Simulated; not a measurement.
# Angle-resolved view of monolayer TbCl, part 4 of 4

How far below the vacuum do the levels of monolayer TbCl lie, and where along the normal do they sit? Spin–orbit coupling is left out of the bands unless a step names it.

DFT, LDA+U, plane-wave PAW, default files, scalar-relativistic.

So far. Step 2 (The crystal that the slab is cut from): This run is spin-polarised, with a net moment of 13.62 μB a cell. At the Fermi level the DOS is 2.23 states/eV a cell, and on the broadened curves Tb 5d holds 74 % of the total there.

In doubt: a part-filled 4f shell, where there is one, can sit in one of many states, so energies may not be the lowest and differences between runs may mislead; derivatives with an open 4f shell can jump between states, which bears on forces and vibrations.

**4. Layer-resolved bands, DOS and potential (continued)**

Window up to 0.0 eV. Shell moments, by row:

```csv
element,shell,occupied states an atom,centre of occupied part (eV),rms width of occupied part (eV),centre up to the window's top (eV),rms width up to the window's top (eV)
Cl,3s,1.782,-16.36,2.365,-16.36,2.39
Cl,3p,5.279,-5.267,1.695,-5.254,1.713
Tb,6s,0.585,-5.405,6.006,-5.264,5.991
Tb,5p,5.841,-22.9,1.031,-22.9,1.031
Tb,6p*,0.2421,-6.845,6.064,-6.655,6.086
Tb,5d,2.276,-3.942,5.309,-3.723,5.242
Tb,4f,8.005,-8.364,1.575,-8.356,1.596
```

Recipe: projected DOS times atomic cross section and asymmetry factor (unpolarised light, 45° from the beam), occupied states only, Fermi edge at 77 K, a Lorentzian width of 0.2 eV growing by 0.08 eV per eV of binding energy, and a resolution of 0.1 eV. Each atom is damped by exp[−depth/(λ cos θ)], θ = 0° from the normal, λ from the universal curve. Curves are cut 10 eV under the photon energy, above any shell that the free atom's threshold puts out of reach, or at the lower edge of the window: 11.2 eV at 21.2 eV, 26.1 eV at 100 eV, 26.1 eV at 1486.7 eV and 26.1 eV at 8047.8 eV. A star in tables and legends marks shells that hold the states left over by the projection (0.5 % of the filled ones), a stand-in for orbitals that the files don't project on. Matrix elements of the solid and inelastic losses aren't modelled, nor non-dipole terms, which matter above 3 keV.

Share of each shell in the spectrum's area (%), by photon energy:

```csv
shell,21.2 eV,100 eV,1486.7 eV,8047.8 eV
Cl 3s,0.0,2.9,5.0,7.9
Cl 3p,66.7,10.8,5.2,2.0
Tb 5p,0.0,4.7,24.2,77.9
Tb 5d,27.4,0.4,3.1,3.0
Tb 4f,5.8,81.2,62.3,8.2
```

Regions along c: top from 12.1 to 17.6 Å, middle from 9.2 to 12.1 Å. The top region's edge passes close to a layer, so the weights are only a guide.

States with weight above 0.08 nearest the zero at K of the zone, within the window kept, -6.2 to 0.3 eV (levels that the program groups as degenerate share a row):

```csv
E (eV),"weight, total","weight, top","weight, middle",spin
-5.16,1.00,0.46,0.08,up
-5.11,1.00,0.46,0.07,up
-5.07,1.00,0.46,0.09,down
-5.04,1.00,0.46,0.08,down
-4.49,1.00,0.15,0.67,down
-4.48,1.00,0.14,0.69,down
-1.10,1.00,0.12,0.76,up
-0.89,1.00,0.14,0.72,up
-0.86,1.00,0.14,0.72,up
-0.29,1.00,0.11,0.78,down
```

States with weight above 0.08 nearest the zero at Γ of the zone, within the window kept, -6.2 to 0.3 eV (levels that the program groups as degenerate share a row):

```csv
E (eV),"weight, total","weight, top","weight, middle",spin
-4.69,1.00,0.48,0.04,down
-4.67,1.00,0.47,0.06,up
-4.66,1.00,0.47,0.06,up
-4.65,1.00,0.48,0.03,down
-4.48,1.00,0.17,0.64,down
-4.44,1.00,0.21,0.55,down
-2.38,1.00,0.18,0.64,up
-1.62,1.00,0.16,0.68,down
-0.81,1.00,0.22,0.55,up
-0.04,1.00,0.18,0.62,down
```

States with weight above 0.08 nearest the zero at M of the zone, within the window kept, -6.2 to 0.3 eV (levels that the program groups as degenerate share a row):

```csv
E (eV),"weight, total","weight, top","weight, middle",spin
-4.99,1.00,0.49,0.06,up
-4.98,1.00,0.83,0.12,down
-4.92,1.00,0.46,0.04,up
-4.43,1.00,0.33,0.61,down
-4.38,1.00,0.05,0.59,down
-1.23,1.00,0.19,0.62,up
-0.91,1.00,0.13,0.72,up
-0.85,1.00,0.14,0.72,up
-0.53,1.00,0.17,0.65,down
0.22,1.00,0.13,0.73,down
```

The largest force component on a free atom is 0.061 eV/Å. The relaxation held a dispersion term that this run leaves out, so the two needn't agree; the term doesn't enter the levels. At the Fermi level the DOS is 2.16 states/eV a cell, and on the broadened curves Tb 5d holds 75 % of the total there.

**5. Constant-energy maps**

Analysers record intensity over the zone at fixed energy, so the same weights are taken on a square grid of wave vectors.

Contents of input.yaml:

```yaml
crystal:
  lattice:
    - [3.7700199867, -3.0e-10, 0.0]
    - [-1.8850099931, 3.2649330814, 0.0]
    - [0.0, 0.0, 21.2916793481]
  atoms:
    - { symbol: Cl, position: [0.3333333333, 0.6666666667, 0.6399559092] }
    - { symbol: Tb, position: [0.0, 0.0, 0.562715096], spin: 6.0 }
    - { symbol: Tb, position: [0.6666666667, 0.3333333333, 0.4372799165], spin: 6.0 }
    - { symbol: Cl, position: [0.3333333333, 0.6666666667, 0.3600490782] }
magnetization:
  spin_polarized: true
kpoints:
  mp_grid: { grid: [12, 12, 1] }
scf:
  occupations: { method: fermi_dirac, width: 0.05 }
  n_extra_bands: 8
hamiltonian:
  xc: lda
  pseudopotentials: { kind: paw }
  hubbard: [{ species: Tb, l: f, u_eff: 6 }]
output:
  forces: true
  write_potential: true
  volumetric_format: []
  eigenstates:
    kpoints:
      - [0.2841793, -0.2620085, 0.0]
      - [0.3736569, -0.3067473, 0.0]
      - [0.4631345, -0.3514861, 0.0]
      - [-0.4473879, -0.3962249, 0.0]
      - [-0.3579103, -0.4409637, 0.0]
      - [-0.2684327, -0.4857025, 0.0]
      # [... 74 more points ...]
      - [-0.0894776, 0.0447388, 0.0]
      - [0.0, 0.0, 0.0]
    e_range: [-3.0, 1.5]
    unfold:
      supercell_matrix: [[1, 0, 0], [0, 1, 0], [0, 0, 1]]
      layers:
        axis: 3
        edges: [0.172182, 0.430619, 0.569386, 0.570573, 0.827823]
```

Command:

```console
$ dft run input.yaml --threads 4 --pin off --max-ram 12288MiB --backend cpu --events-out ev --progress --plain --runs-dir out
```

Numbers of over 12 decimals in the logs are rounded to 6 here.

Log:

```text
[...]
Crystal: 4 atoms, lattice volume = 262.076 Å³
Basis set: ecut = 420 eV, 5147 PW (Γ)
Bands: 40, of which v1, the nominal top of the filled ones, is band 26 counted from 1 (25 counted from 0)
Symmetry: 12 space group operations
[...]
k-points: 19 of 144
[...]
SCF iter   1: F=—  HF=-21559.032532 eV  |F-HF|=—  |Δ(HF+E_count)|=         —  Δρ=4.12e-2 (↑1.29e-2 ↓4.12e-2)  dr2=4.63e0  dr2_m=1.27e0  M=13.341 μB ∫|m|=13.342 μB  β_m=0.30  ethr=3.10e-3  ⟨swp⟩=6.6  Hψ=6503  notcnv=0  defer=49
[...]
SCF iter   7: F=—  HF=-21560.059397 eV  |F-HF|=—  |Δ(HF+E_count)|=   6.63e-5  Δρ=4.44e-5 (↑4.44e-5 ↓3.98e-5)  dr2=1.78e-5  dr2_m=2.51e-7  M=13.730 μB ∫|m|=13.762 μB  β_m=0.86  ethr=8.14e-7  ⟨swp⟩=2.1  Hψ=2390  notcnv=0
Bands: 34, of which v1, the nominal top of the filled ones, is band 26 counted from 1 (25 counted from 0)
Symmetry: 2 space group operations
k-points: 43 of 144 (time reversal used)
[...]
SCF iter   1: F=—  HF=-21560.069182 eV  |F-HF|=—  |Δ(HF+E_count)|=         —  Δρ=1.14e-2 (↑7.32e-5 ↓1.14e-2)  dr2=5.39e-2  dr2_m=7.83e-2  M=13.726 μB ∫|m|=13.756 μB  ethr=1.92e-6  ⟨swp⟩=9.9  Hψ=20313  notcnv=0
[...]
SCF iter  10: F=-21560.079800 eV  HF=-21560.079800 eV  |F-HF|=3.10e-9  |Δ(HF+E_count)|=   4.21e-9  Δρ=6.52e-7 (↑2.25e-7 ↓6.52e-7)  dr2=2.46e-10  dr2_m=3.96e-10  M=13.726 μB ∫|m|=13.762 μB  ethr=1.08e-12  ⟨swp⟩=6.4  Hψ=18589  notcnv=0
SCF 1 converged in 10 iterations: F = -21560.079800 eV  dr2 = 2.46e-10
[...]
SCF converged after 17 iterations (7 of them in the search for the orbital order of the open f shells)
[...]
Magnetization: 13.7260 μB (32.8630 up, 19.1370 down)
Absolute magnetization: 13.7620 μB (∫|ρ↑−ρ↓|, with the PAW one-centre terms)
[...]
Per-site moments (μB) at R_I (Å): [(0.00244625, 1.125301), (6.238181, 1.125301), (6.238181, 1.125301), (0.00244625, 1.125301)]
Free energy (F): -21560.079800 eV
[...]
Internal energy: -21560.062145 eV  (E = F + TS)
E sigma→0 (E₀):  -21560.070973 eV
Entropy (-TS):   -0.017655 eV (-4.414 meV/atom)
Fermi energy:    1.428008 eV
[...]
--- Forces (eV/Å), atoms counted from 1 ---
  atom   1  Cl    -0.00246403    -0.01439307     0.06125237
  atom   2  Tb     0.00246618     0.03234292     0.03413197
  atom   3  Tb     0.00246618    -0.03234292    -0.03413197
  atom   4  Cl    -0.00246403     0.01439307    -0.06125237
  max |Σ_I F_I| component: 4.29e-6 eV/Å
--- Band table (eV; the first three rows and the last of 86) ---
  k-point 0 ↑: bands = [... 22 lower, -6.6227, -6.6205, -4.6537, -4.3641, -3.3082, -3.2961, -3.2391, -3.2281, ... 4 higher]
  k-point 1 ↑: bands = [... 22 lower, -6.6263, -6.6217, -4.5798, -4.3117, -3.4319, -3.4087, -3.3112, -3.2418, ... 4 higher]
  k-point 2 ↑: bands = [... 22 lower, -6.6340, -6.6266, -4.3905, -4.1838, -3.8112, -3.7035, -3.3534, -3.2843, ... 4 higher]
  k-point 42 ↓: bands = [... 22 lower, 2.7826, 2.7903, 2.8108, 2.8496, 2.8596, 3.0305, 3.0306, 3.0833, ... 4 higher]
Occupation matrices written to <dir>
```

The job ended after 88 s (4 threads of Arm Neoverse V1, shared host; peak memory 1.4 GiB).

A(k, E = +0.00 eV), top over kx and ky. Zero: Fermi level; centre [0, 0, 0]; axes [1, 0, 0], [0, 1, 0].

Values in eV⁻¹, 12 rows by 16 columns, each cell a mean:
```
0.427 0.437 0.325 0.207 0.205 0.243 0.340 0.438 0.438 0.340 0.243 0.205 0.207 0.325 0.437 0.427
0.393 0.313 0.268 0.195 0.178 0.195 0.238 0.291 0.291 0.238 0.195 0.178 0.195 0.268 0.313 0.393
0.430 0.452 0.329 0.214 0.221 0.252 0.346 0.456 0.456 0.346 0.252 0.221 0.214 0.329 0.452 0.430
0.435 0.440 0.302 0.304 0.381 0.342 0.352 0.447 0.447 0.352 0.342 0.381 0.304 0.302 0.440 0.435
0.291 0.263 0.262 0.418 0.482 0.460 0.528 0.524 0.524 0.528 0.460 0.482 0.418 0.262 0.263 0.291
0.188 0.184 0.237 0.334 0.388 0.473 0.491 0.448 0.448 0.491 0.473 0.386 0.333 0.237 0.184 0.188
0.188 0.184 0.237 0.333 0.386 0.473 0.491 0.448 0.448 0.491 0.473 0.388 0.334 0.237 0.184 0.188
0.291 0.263 0.262 0.418 0.482 0.460 0.528 0.524 0.524 0.528 0.460 0.482 0.418 0.262 0.263 0.291
0.435 0.440 0.302 0.304 0.381 0.342 0.352 0.447 0.447 0.352 0.342 0.381 0.304 0.302 0.440 0.435
0.430 0.452 0.329 0.214 0.221 0.252 0.346 0.456 0.456 0.346 0.252 0.221 0.214 0.329 0.452 0.430
0.393 0.313 0.268 0.195 0.178 0.195 0.238 0.291 0.291 0.238 0.195 0.178 0.195 0.268 0.313 0.393
0.427 0.437 0.325 0.207 0.205 0.243 0.340 0.438 0.438 0.340 0.243 0.205 0.207 0.325 0.437 0.427
```
Columns: kx (Å⁻¹) from -1.19 to 1.19; rows upwards: ky (Å⁻¹) from -1.19 to 1.19.

A(k, E = -0.50 eV), top over kx and ky. Zero: Fermi level; centre [0, 0, 0]; axes [1, 0, 0], [0, 1, 0].

Values in eV⁻¹, 12 rows by 16 columns, each cell a mean:
```
0.306 0.450 0.420 0.314 0.259 0.295 0.392 0.425 0.425 0.392 0.295 0.259 0.314 0.420 0.450 0.306
0.234 0.459 0.369 0.237 0.210 0.250 0.375 0.460 0.460 0.375 0.250 0.210 0.237 0.369 0.459 0.234
0.341 0.444 0.431 0.341 0.286 0.311 0.396 0.434 0.434 0.396 0.311 0.286 0.341 0.431 0.444 0.341
0.459 0.448 0.480 0.464 0.430 0.418 0.374 0.355 0.355 0.374 0.418 0.430 0.464 0.480 0.448 0.459
0.348 0.385 0.448 0.462 0.427 0.322 0.195 0.158 0.158 0.195 0.322 0.427 0.462 0.448 0.385 0.348
0.216 0.230 0.309 0.440 0.417 0.178 0.144 0.148 0.148 0.144 0.178 0.416 0.439 0.309 0.230 0.216
0.216 0.230 0.309 0.439 0.416 0.178 0.144 0.148 0.148 0.144 0.178 0.417 0.440 0.309 0.230 0.216
0.348 0.385 0.448 0.462 0.427 0.322 0.195 0.158 0.158 0.195 0.322 0.427 0.462 0.448 0.385 0.348
0.459 0.448 0.480 0.464 0.430 0.418 0.374 0.355 0.355 0.374 0.418 0.430 0.464 0.480 0.448 0.459
0.341 0.444 0.431 0.341 0.286 0.311 0.396 0.434 0.434 0.396 0.311 0.286 0.341 0.431 0.444 0.341
0.234 0.459 0.369 0.237 0.210 0.250 0.375 0.460 0.460 0.375 0.250 0.210 0.237 0.369 0.459 0.234
0.306 0.450 0.420 0.314 0.259 0.295 0.392 0.425 0.425 0.392 0.295 0.259 0.314 0.420 0.450 0.306
```
Columns: kx (Å⁻¹) from -1.19 to 1.19; rows upwards: ky (Å⁻¹) from -1.19 to 1.19.

Levels are drawn here with a half width of 0.15 eV, so heights of A(k,E) don't compare between steps with other widths.

In the map at +0.00 eV the intensity peaks 0.33 Å⁻¹ from the map's centre (the map runs past the first zone), and 96 % of the points pass 30 % of that peak; the grid step of 0.15 Å⁻¹ is coarse against sharp contours.

**6. Outcome**

```json
{
 "work function": "4.36 eV",
 "Tb 5d centre of the filled part above −10 eV, from the plotted curve, layer 3": "-2.25 eV"
}
```

In words: The Fermi level of monolayer TbCl lies 4.36 eV below the vacuum. At 21.2 eV the valence spectrum has its highest listed peaks within 10.8 eV at 0.9 eV (Tb 5d) and 5.2 eV (Cl 3p). At 1486.7 eV the valence spectrum has its highest listed peaks within 13 eV at 4.5 eV (Tb 4f) and 9.1 eV (Tb 4f). The shell named is the one with most of the intensity, cross sections included, not always the one with most states there. The state is magnetic, reached from one typed start. The structure comes from a computed Materials Project entry, not from a measurement. The in-plane lattice is the parent's, not this functional's own. Band theory can't give the multiplets or the screened and unscreened peaks that open f shells show in photoemission, so the f part is a rough guide. Small or evenly spaced maxima in the DOS and spectra can be ripples of the k-mesh. Spin–orbit coupling is left out, which matters for the heavy atoms here.

[Logs are printed without paths, hosts, clocks, repeated set-up lines and the standing remarks that a program may print on its own settings, such as how far it seeks lower states.]

[Hosts, paths, dates, database ids (printed as entryN), source tags and the programs' standing remarks are cut or masked in the printed files.]

[Maps of the electrostatic potential energy from the program leave out the sawtooth potential of an applied field or a dipole correction, so their vacuum need not be flat; work functions include it.]
